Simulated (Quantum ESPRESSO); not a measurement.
## NaCl (Fm-3m): modes at Γ and the response to a field

Aim: the zone-centre modes of NaCl (Fm-3m).

Method: DFT LDA, scalar-relativistic, plane waves, PseudoDojo norm-conserving pseudopotentials, in Quantum ESPRESSO 7.5.

The database entry behind the starting cell differs from later determinations by our own check (an axis about 0.4 % short against later determinations), so it need not match the best structure at ambient conditions.

### Step 1. Starting point

The structure is cubic, space group Fm-3m (No. 225). The conventional cell has a = 5.620 Å, b = 5.620 Å, c = 5.620 Å, α = 90.00°, β = 90.00°, γ = 90.00°. Nearest to Na lie 6 Cl at 2.81 Å. Nearest to Cl lie 6 Na at 2.81 Å. Farther neighbours and most contacts between anions are not listed.

### Step 2. A probe with smearing

A cheap run with smearing and empty bands tells whether the crystal has a gap, which decides between fixed occupations and smearing later on.

Contents of probe.in:

```
 &control
    calculation='scf',
    prefix='x',
    outdir='./tmp',
    pseudo_dir='./pseudo',
    tprnfor=.true.,
    tstress=.true.,
    verbosity='high',
 /
 &system
    ibrav=2,
    celldm(1)=10.62026082,
    nat=2,
    ntyp=2,
    ecutwfc=97.0,
    occupations='smearing',
    smearing='gaussian',
    degauss=0.01,
 /
 &electrons
    conv_thr=1.0d-07,
    mixing_beta=0.7,
    electron_maxstep=100,
 /
ATOMIC_SPECIES
 Na     22.9898  Na.upf
 Cl     35.4500  Cl.upf
ATOMIC_POSITIONS crystal
 Na     0.000000000   0.000000000   0.000000000
 Cl     0.500000000   0.500000000   0.500000000
K_POINTS automatic
 6 6 6 0 0 0
```

The run is started by

```console
$ OMP_NUM_THREADS=1 mpirun -n 4 pw.x -nk 4 -in probe.in > probe.out
```

What it wrote:

```text
[banners, grids, parts of the stress and lines that vanish by symmetry left out]
Program PWSCF v.7.5
     bravais-lattice index     =            2
     lattice parameter (alat)  =      10.6203  a.u.
[...]
kinetic-energy cutoff     =      97.0000  Ry
     charge density cutoff     =     388.0000  Ry
     scf convergence threshold =      1.0E-07
[...]
Exchange-correlation= SLA  PW   NOGX NOGC
                           (   1   4   0   0   0   0   0)
[...]
48 Sym. Ops., with inversion, found
[...]
(     0          1          0      )
                  (     0          0          1      )
[...]
(  0.0000000  1.0000000  0.0000000 )
                  (  0.0000000  0.0000000  1.0000000 )
[...]
(     1          0         -1      )
                  (     0          0         -1      )
[...]
(  0.0000000 -1.0000000  0.0000000 )
[...]
(     0          1         -1      )
                  (     0          1          0      )
[...]
( -1.0000000  0.0000000  0.0000000 )
                  (  0.0000000  1.0000000  0.0000000 )
[...]
number of k points=    16  Gaussian smearing, width (Ry)=  0.0100
[...]
End of self-consistent calculation
[...]
the Fermi energy is     4.4186 ev
!    total energy              =    -124.29552957 Ry
[...]
convergence has been achieved in   6 iterations
[...]
atom    1 type  1   force =     0.00000000    0.00000000    0.00000000
     atom    2 type  2   force =     0.00000000    0.00000000    0.00000000
[...]
Total force =     0.000000     Total SCF correction =     0.000000
[...]
total   stress  (Ry/bohr**3)                   (kbar)     P=      -21.81
[...]
XML data file, charge density, pseudopotentials, collected wavefunctions

   JOB DONE.
```

The job ended after 3.3 s (4 MPI ranks of Arm Neoverse V2, shared host).

Numbers from this step:

```yaml
volume_per_atom: 22.19 Å³
pressure: -2.181 GPa
gap_on_the_k_mesh: 4.733 eV
```

A gap of 4.7 eV opens on this mesh, so the crystal is taken as an insulator; the start stands at -2.2 GPa.

### Step 3. Relaxing the cell and atoms

The relaxation runs at a cutoff a fifth above that of the response, since stress converges more slowly with the basis than frequencies do. Forces and stress are brought to rest with tight thresholds.

Contents of relax.in:

```
 &control
    calculation='vc-relax',
    prefix='x',
    outdir='./tmp',
    pseudo_dir='./pseudo',
    tprnfor=.true.,
    tstress=.true.,
    forc_conv_thr=2.0d-05,
    etot_conv_thr=1.0d-07,
    nstep=40,
 /
 &system
    ibrav=2,
    celldm(1)=10.62026082,
    nat=2,
    ntyp=2,
    ecutwfc=116,
    occupations='fixed',
    nbnd=10,
 /
 &electrons
    conv_thr=1.0d-11,
    mixing_beta=0.7,
    electron_maxstep=100,
 /
 &ions
 /
 &cell
    press_conv_thr=0.2,
 /
ATOMIC_SPECIES
 Na     22.9898  Na.upf
 Cl     35.4500  Cl.upf
ATOMIC_POSITIONS crystal
 Na     0.000000000   0.000000000   0.000000000
 Cl     0.500000000   0.500000000   0.500000000
K_POINTS automatic
 6 6 6 0 0 0
```

The run is started by

```console
$ OMP_NUM_THREADS=1 mpirun -n 4 pw.x -nk 4 -in relax.in > relax.out
```

What it wrote:

```text
[banners, grids, parts of the stress and lines that vanish by symmetry left out]
[banner, memory and clock lines left out]
Program PWSCF v.7.5

[...]
kinetic-energy cutoff     =     116.0000  Ry
     charge density cutoff     =     464.0000  Ry
     scf convergence threshold =      1.0E-11
[...]
energy convergence thresh.=      1.0E-07
     force convergence thresh. =      2.0E-05
     press convergence thresh. =      2.0E-01
     Exchange-correlation= SLA  PW   NOGX NOGC
                           (   1   4   0   0   0   0   0)
[...]
48 Sym. Ops., with inversion, found
[...]
number of k points=    16
[...]
End of self-consistent calculation
[...]
highest occupied, lowest unoccupied level (ev):     0.9000    5.6336
!    total energy              =    -124.29554281 Ry
[...]
convergence has been achieved in   9 iterations
[...]
atom    1 type  1   force =     0.00000000    0.00000000    0.00000000
     atom    2 type  2   force =    -0.00000000   -0.00000000   -0.00000000
     Total force =     0.000000     Total SCF correction =     0.000000
[...]
total   stress  (Ry/bohr**3)                   (kbar)     P=      -21.94
[...]
number of bfgs steps    =   0
[...]
CELL_PARAMETERS (alat= 10.62026082)
[...]
ATOMIC_POSITIONS (crystal)
Na              -0.0000000000        0.0000000000       -0.0000000000
Cl               0.5000000000        0.5000000000        0.5000000000
[...]
New effective cutoffs (rho, wfc):  466.90  116.84
[...]
End of self-consistent calculation
[...]
highest occupied, lowest unoccupied level (ev):     0.9868    5.7634
!    total energy              =    -124.29601334 Ry
[...]
convergence has been achieved in   6 iterations
[...]
atom    1 type  1   force =    -0.00000000   -0.00000000    0.00000000
     atom    2 type  2   force =     0.00000000    0.00000000    0.00000000
     Total force =     0.000000     Total SCF correction =     0.000000
[...]
total   stress  (Ry/bohr**3)                   (kbar)     P=      -19.51
[...]
number of bfgs steps    =   1
[...]
WARNING: bfgs curvature condition failed, Theta= 0.907
[...]
CELL_PARAMETERS (alat= 10.62026082)
[...]
ATOMIC_POSITIONS (crystal)
Na               0.0000000000       -0.0000000000       -0.0000000000
Cl               0.5000000000        0.5000000000        0.5000000000
[...]
New effective cutoffs (rho, wfc):  472.19  118.17
[...]
End of self-consistent calculation
[...]
highest occupied, lowest unoccupied level (ev):     1.1201    5.9627
!    total energy              =    -124.29660556 Ry
[...]
convergence has been achieved in   7 iterations
[...]
atom    1 type  1   force =     0.00000000    0.00000000    0.00000000
     atom    2 type  2   force =    -0.00000000   -0.00000000   -0.00000000
     Total force =     0.000000     Total SCF correction =     0.000000
[...]
total   stress  (Ry/bohr**3)                   (kbar)     P=      -15.56
[...]
number of bfgs steps    =   2
[...]
CELL_PARAMETERS (alat= 10.62026082)
[...]
ATOMIC_POSITIONS (crystal)
[...]
New effective cutoffs (rho, wfc):  480.29  120.19
[...]
End of self-consistent calculation
[...]
atom    2 type  2   force =     0.00000000    0.00000000   -0.00000000
     Total force =     0.000000     Total SCF correction =     0.000000
[...]
total   stress  (Ry/bohr**3)                   (kbar)     P=       -8.90
[...]
number of bfgs steps    =   3
[...]
CELL_PARAMETERS (alat= 10.62026082)
[...]
ATOMIC_POSITIONS (crystal)
[...]
New effective cutoffs (rho, wfc):  491.02  122.88
[...]
End of self-consistent calculation
[...]
highest occupied, lowest unoccupied level (ev):     1.6071    6.6934
!    total energy              =    -124.29747572 Ry
[...]
convergence has been achieved in   7 iterations
[...]
atom    1 type  1   force =    -0.00000000   -0.00000000    0.00000000
     atom    2 type  2   force =    -0.00000000   -0.00000000   -0.00000000
     Total force =     0.000000     Total SCF correction =     0.000000
[...]
total   stress  (Ry/bohr**3)                   (kbar)     P=        1.09
[...]
number of bfgs steps    =   4
[...]
CELL_PARAMETERS (alat= 10.62026082)
[...]
ATOMIC_POSITIONS (crystal)
[...]
New effective cutoffs (rho, wfc):  489.86  122.59
[...]
End of self-consistent calculation
[...]
highest occupied, lowest unoccupied level (ev):     1.5766    6.6474
!    total energy              =    -124.29747912 Ry
[...]
convergence has been achieved in   7 iterations
[...]
atom    1 type  1   force =    -0.00000000    0.00000000    0.00000000
     atom    2 type  2   force =    -0.00000000    0.00000000    0.00000000
     Total force =     0.000000     Total SCF correction =     0.000000
[...]
total   stress  (Ry/bohr**3)                   (kbar)     P=       -0.06
[...]
number of bfgs steps    =   5
[...]
CELL_PARAMETERS (alat= 10.62026082)
[...]
ATOMIC_POSITIONS (crystal)
[...]
New effective cutoffs (rho, wfc):  489.92  122.60
[...]
End of self-consistent calculation
[...]
highest occupied, lowest unoccupied level (ev):     1.5782    6.6498
!    total energy              =    -124.29747913 Ry
[...]
convergence has been achieved in   4 iterations
[...]
atom    1 type  1   force =    -0.00000000   -0.00000000    0.00000000
     atom    2 type  2   force =     0.00000000    0.00000000    0.00000000
     Total force =     0.000000     Total SCF correction =     0.000000
[...]
total   stress  (Ry/bohr**3)                   (kbar)     P=        0.00
[...]
bfgs converged in   7 scf cycles and   6 bfgs steps
[...]
End of BFGS Geometry Optimization
     Final enthalpy           =    -124.2974791314 Ry
     File ./tmp/x.bfgs deleted, as requested
[...]
CELL_PARAMETERS (alat= 10.62026082)
[...]
ATOMIC_POSITIONS (crystal)
Na               0.0000000000        0.0000000000        0.0000000000
Cl               0.5000000000        0.5000000000        0.5000000000
[...]
Final scf calculation at the relaxed structure.
[...]
kinetic-energy cutoff     =     116.0000  Ry
     charge density cutoff     =     464.0000  Ry
     scf convergence threshold =      1.0E-13
[...]
press convergence thresh. =      2.0E-01
     Exchange-correlation= SLA  PW   NOGX NOGC
                           (   1   4   0   0   0   0   0)
[...]
48 Sym. Ops., with inversion, found
[...]
number of k points=    16
[...]
End of self-consistent calculation
[...]
highest occupied, lowest unoccupied level (ev):     1.5782    6.6498
!    total energy              =    -124.29747176 Ry
[...]
convergence has been achieved in  10 iterations
[...]
atom    1 type  1   force =     0.00000000    0.00000000    0.00000000
     atom    2 type  2   force =    -0.00000000   -0.00000000   -0.00000000
     Total force =     0.000000     Total SCF correction =     0.000000
[...]
total   stress  (Ry/bohr**3)                   (kbar)     P=        0.02
[...]
XML data file, charge density, pseudopotentials, collected wavefunctions
```

Wall time 33 s (4 MPI ranks).

Relaxation path:

| step | energy less that of the first step (eV) | largest force (eV/Å) | pressure (GPa) | volume (Å³) |
| --- | --- | --- | --- | --- |
| 1 | 0.0000 | 0.0000 | -2.19 | 44.38 |
| 2 | -0.0064 | 0.0000 | -1.95 | 43.88 |
| 3 | -0.0145 | 0.0000 | -1.56 | 43.15 |
| 4 | -0.0228 | 0.0000 | -0.89 | 42.06 |
| 5 | -0.0263 | 0.0000 | 0.11 | 40.69 |
| 6 | -0.0263 | 0.0000 | -0.01 | 40.83 |
| 7 | -0.0263 | 0.0000 | 0.00 | 40.83 |
| 8 | -0.0262 | 0.0000 | 0.00 | 40.83 |

| conventional cell, symmetrised | before | after | change |
| --- | --- | --- | --- |
| a (Å) | 5.620 | 5.466 | -2.7 % |
| b (Å) | 5.620 | 5.466 | -2.7 % |
| c (Å) | 5.620 | 5.466 | -2.7 % |
| volume (Å³/atom) | 22.19 | 20.41 | -8.0 % |

Final coordinates:

```xyz
2
Lattice="-2.7330 0.0000 2.7330 0.0000 2.7330 2.7330 -2.7330 2.7330 0.0000" Properties=species:S:1:pos:R:3 pbc="T T T"
Na    0.0000    0.0000    0.0000
Cl   -2.7330    2.7330    2.7330
```

The last row of the table of steps is pw.x's closing run on a basis chosen anew for the final cell, so its energy can jump.

Numbers from this step:

| Quantity | Value |
| --- | --- |
| volume per atom | 20.41 Å³ |
| pressure | 0.002 GPa |
| gap on the k-mesh | 5.072 eV |

The volume changes by -8.0 % from the cell with which this run began.

### Step 4. Ground state

The response is built on this ground state, so it is converged far tighter than an energy would need. With a gap, occupations are fixed, which also allows the response to an electric field.

Contents of scf.in:

```
 &control
    calculation='scf',
    prefix='x',
    outdir='./tmp',
    pseudo_dir='./pseudo',
    tprnfor=.true.,
    tstress=.true.,
 /
 &system
    ibrav=2,
    celldm(1)=10.32906397,
    nat=2,
    ntyp=2,
    ecutwfc=97.0,
    occupations='fixed',
    nbnd=10,
 /
 &electrons
    conv_thr=1.0d-12,
    mixing_beta=0.7,
    electron_maxstep=100,
 /
ATOMIC_SPECIES
 Na     22.9898  Na.upf
 Cl     35.4500  Cl.upf
ATOMIC_POSITIONS crystal
 Na     0.000000000   0.000000000   0.000000000
 Cl     0.500000000   0.500000000   0.500000000
K_POINTS automatic
 8 8 8 0 0 0
```

The run is started by

```console
$ OMP_NUM_THREADS=1 mpirun -n 4 pw.x -nk 4 -in scf.in > scf.out
```

What it wrote:

```text
[banners, grids, parts of the stress and lines that vanish by symmetry left out]
[banner, memory and clock lines left out]
Program PWSCF v.7.5

[...]
kinetic-energy cutoff     =      97.0000  Ry
     charge density cutoff     =     388.0000  Ry
     scf convergence threshold =      1.0E-12
[...]
Exchange-correlation= SLA  PW   NOGX NOGC
                           (   1   4   0   0   0   0   0)
[...]
48 Sym. Ops., with inversion, found
[...]
number of k points=    29
[...]
End of self-consistent calculation
[...]
highest occupied, lowest unoccupied level (ev):     1.5781    6.6498
!    total energy              =    -124.29746209 Ry
[...]
convergence has been achieved in  10 iterations
[...]
atom    1 type  1   force =     0.00000000    0.00000000    0.00000000
     atom    2 type  2   force =     0.00000000    0.00000000    0.00000000
     Total force =     0.000000     Total SCF correction =     0.000000
[...]
total   stress  (Ry/bohr**3)                   (kbar)     P=       -0.02
[...]
XML data file, charge density, pseudopotentials, collected wavefunctions
```

It took 6.8 s on 4 MPI ranks; 27 s of CPU time.

Read from the output:

```yaml
pressure: -0.002 GPa
```

The cell stands at -0.002 GPa, close enough for phonons.

(Continued in part 2 of 2.)

[Host names and launcher messages were left out of these logs when they were recorded.]

[Logs are printed without paths, hosts, clocks, repeated set-up lines and the standing remarks that a program may print on its own settings, such as how far it seeks lower states.]

[Hosts, paths, dates, database ids (printed as entryN), source tags and the programs' standing remarks are cut or masked in the printed files.]
